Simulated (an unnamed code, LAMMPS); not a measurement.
# Settings and their price: Zn2+ PF6- in dimethyl carbonate and dimethyl sulfoxide at 300 K (135 atoms)

Density of this cell: 1.30 g/cm³. The cell holds 135 atoms: 27 C, 21 O, 66 H, 6 S, 2 P, 12 F and 1 Zn. Its edges and angles: a = 11.755 Å, b = 11.755 Å, c = 11.755 Å, α = 90.0°, β = 90.0°, γ = 90.0°. 5 dimethyl carbonate, 6 dimethyl sulfoxide, 1 Zn2+, 2 PF6- placed at random, at 1.3 g/cm³; overlaps pushed apart, then 10 ps at 550 K with stiff harmonic cages for PF6 and BF4 with UFF radii; divalent ions of Li, Roberts, Chakravorty and Merz (J. Chem. Theory Comput. 9, 2733 (2013)); MMFF94 bonds, angles, torsions, charges and radii (Halgren, J. Comput. Chem. 17, 490 (1996)) in harmonic and 12-6 forms; charges of ions scaled by 0.8. Snapshot after 30 ps at 300 K and fixed volume.

Geometry: as in the input.

Reference run: Kohn-Sham DFT, PBE+D3(BJ), PAW (set soft_2), plane waves (unnamed code), cutoff 420 eV, Γ point, fermi-dirac smearing of 0.025 eV.

```
r.m.s. force component                           : 0.9301 eV/Å
pressure                                         : 3.206 GPa
gap (highest filled to lowest empty level) : 3.941 eV
SCF cycles                                       : 11
time                                             : 10 s on 8 threads of Intel Xeon at 2.60GHz (Ice Lake), shared host
```

Variants, in no order:
A. k-mesh 2×2×2
B. hamiltonian.xc = "lda", scf.initial_density.chi_scale = 0.3 and scf.occupations.method = "cold"
C. functional RPBE+D3(BJ)
D. own harder PAW set (1050 eV)
E. functional PBEsol+D3(BJ)

**Question.** Rank the variants by how far their forces lie from the reference's, least first.

A, D, C, E, B.

| variant | Δ force, r.m.s. (meV/Å) | share of r.m.s. force (%) |
| --- | --- | --- |
| A. k-mesh 2×2×2 | 1.52 | 0.163 |
| D. own harder PAW set (1050 eV) | 8.67 | 0.932 |
| C. functional RPBE+D3(BJ) | 85.7 | 9.22 |
| E. functional PBEsol+D3(BJ) | 143 | 15.4 |
| B. hamiltonian.xc = "lda", scf.initial_density.chi_scale = 0.3 and scf.occupations.method = "cold" | 291 | 31.3 |

[Logs are printed without paths, hosts, clocks, repeated set-up lines and the standing remarks that a program may print on its own settings, such as how far it seeks lower states.]

[Hosts, paths, dates, database ids (printed as entryN), source tags and the programs' standing remarks are cut or masked in the printed files.]

[The MMFF94 radii named for the starting cell were scaled by 0.96; in molecules described by MMFF94, hydrogen bound to N, O or S took a small fixed 12-6 site in their place.]
